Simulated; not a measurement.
# CoSi2 (Fm-3m): free strain along [-110] against strain, fitted and tested on a withheld row

The database entry behind the starting cell differs from later determinations by our own check (0.1 to 0.3 % short, probably kX units), so it need not match the best structure at ambient conditions.

System: CoSi2 (Fm-3m), 2 Si and 1 Co in the cell. From the study “CoSi2 (Fm-3m): modes against uniaxial strain along [110]”.

Method: DFT PBEsol, scalar-relativistic, plane waves, PAW; PAW set soft_1. Settings shared by all rows: cutoff 420 eV. The runs are without spin polarisation, although the cell has an odd electron count. The PAW files were made for PBE; the program adapts parts of them to the functional of the run, but their partial waves stay those of PBE, an approximation that was not tested in this session. Only the zone centre was solved, so an instability at another wavevector cannot show here.

Stress is positive in compression; energies are extrapolated to zero smearing, and E0 is that at rest; the edges not held and the atoms are relaxed in each cell; all runs use 16×16×16 k points and Methfessel-Paxton smearing of 0.2 eV.

The table, with one value held back:

```
strain (%)  free strain along [-110] (%)
        -4                             ?
        -3                        0.3586
        -2                        0.2070
        -1                        0.0913
         0                        0.0000
         1                       -0.0685
         2                       -0.1272
         3                       -0.1756
         4                       -0.2110
```

Q: Fit the rows given and predict the free strain along [-110] at strain = -4 %.

**Law.** A free edge answers a strain in proportion at first, so a cubic holds the ratio and its change. In symbols, y = c0 + c1 x + c2 x² + c3 x³, both in %, with free strain along [-110] in %.

**Fit.** Least squares on 8 rows gives c0 = -1.8312e-4, c1 = -0.080595, c2 = 0.010302 and c3 = -8.5657e-4.

```
strain (%)  computed       fit  computed − fit
        -3    0.3586   0.35745         0.00115
        -2    0.2070   0.20907        -0.00207
        -1    0.0913   0.09157        -0.00027
         0    0.0000  -0.00018         0.00018
         1   -0.0685  -0.07133         0.00283
         2   -0.1272  -0.12702        -0.00018
         3   -0.1756  -0.17238        -0.00322
         4   -0.2110  -0.21255         0.00155
```

At zero strain the ratio is −c1 = 0.0806, the Poisson ratio for this pair of directions.

**Prediction.** At strain = -4 % the law predicts 0.54185 %. The computed value is 0.5430 %, 0.00115 above the prediction (0.2 % of it). The row lies beyond the fitted rows, so this is an extrapolation. The miss is smaller than the rms residual of the fit, 0.00182.

Measured cost of this study's runs, whether or not they are used above (PBEsol, CoSi2, 3 atoms, cutoff 420 eV), all on 4 threads of Intel Xeon at 2.50GHz (Skylake/Cascade Lake), shared host:

| run | k-mesh | runs | wall time |
| --- | --- | --- | --- |
| cell relaxation | 14×14×14 | 1 | 13 s |
| cell relaxation | 16×16×16 | 9 | 13 to 80 s each |
| DFPT phonons | 16×16×16 | 9 | 40 s to 3.9 min each |

[Logs are printed without paths, hosts, clocks, repeated set-up lines and the standing remarks that a program may print on its own settings, such as how far it seeks lower states.]

[Hosts, paths, dates, database ids (printed as entryN), source tags and the programs' standing remarks are cut or masked in the printed files.]
